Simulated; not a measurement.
Records of electronic-structure calculations.

```
! title: VOF3 (P-42_1m): relaxation for a chemical potential
! method: plane-wave PAW DFT, PBEsol; relaxation of a reference phase for chemical potentials; PAW set soft_1
! program: unnamed code
! settings: cutoff 420 eV, 4×4×7 k-mesh, smearing width 0.01 eV, PAW set soft 1
! cost: 1 run, 9.6 min in all on 4 threads of Arm Neoverse V1, shared host (the runs of this entry)
! notes: The volume grew by more than 8 %, as that of layered and molecular crystals does without a dispersion term.
! formation energy from V (bcc), O (O2 molecule) and F (F2 molecule): -2.668 eV/atom
! volume per atom, start and end: 12.75 and 15.57 Å³
! cell vectors at the end, lengths: 8.865, 8.865, 3.961 Å
CELL_PARAMETERS angstrom
8.86505 0.00000 0.00000
0.00000 8.86505 0.00000
0.00000 0.00000 3.96147
ATOMIC_POSITIONS crystal
V 0.87606 0.62394 0.15222
V 0.37606 0.87606 0.84778
V 0.62394 0.12394 0.84778
V 0.12394 0.37606 0.15222
O 0.88240 0.61760 0.75303
O 0.38240 0.88240 0.24697
O 0.61760 0.11760 0.24697
O 0.11760 0.38240 0.75303
F 0.09184 0.59184 0.23411
F 0.68823 0.59861 0.23952
F 0.40139 0.68823 0.76048
F 0.90139 0.81177 0.23952
F 0.18823 0.90139 0.76048
F 0.59184 0.90816 0.76589
F 0.40816 0.09184 0.76589
F 0.81177 0.09861 0.76048
F 0.09861 0.18823 0.23952
F 0.59861 0.31177 0.76048
F 0.31177 0.40139 0.23952
F 0.90816 0.40816 0.23411
```

[Logs are printed without paths, hosts, clocks, repeated set-up lines and the standing remarks that a program may print on its own settings, such as how far it seeks lower states.]

[Hosts, paths, dates, database ids (printed as entryN), source tags and the programs' standing remarks are cut or masked in the printed files.]
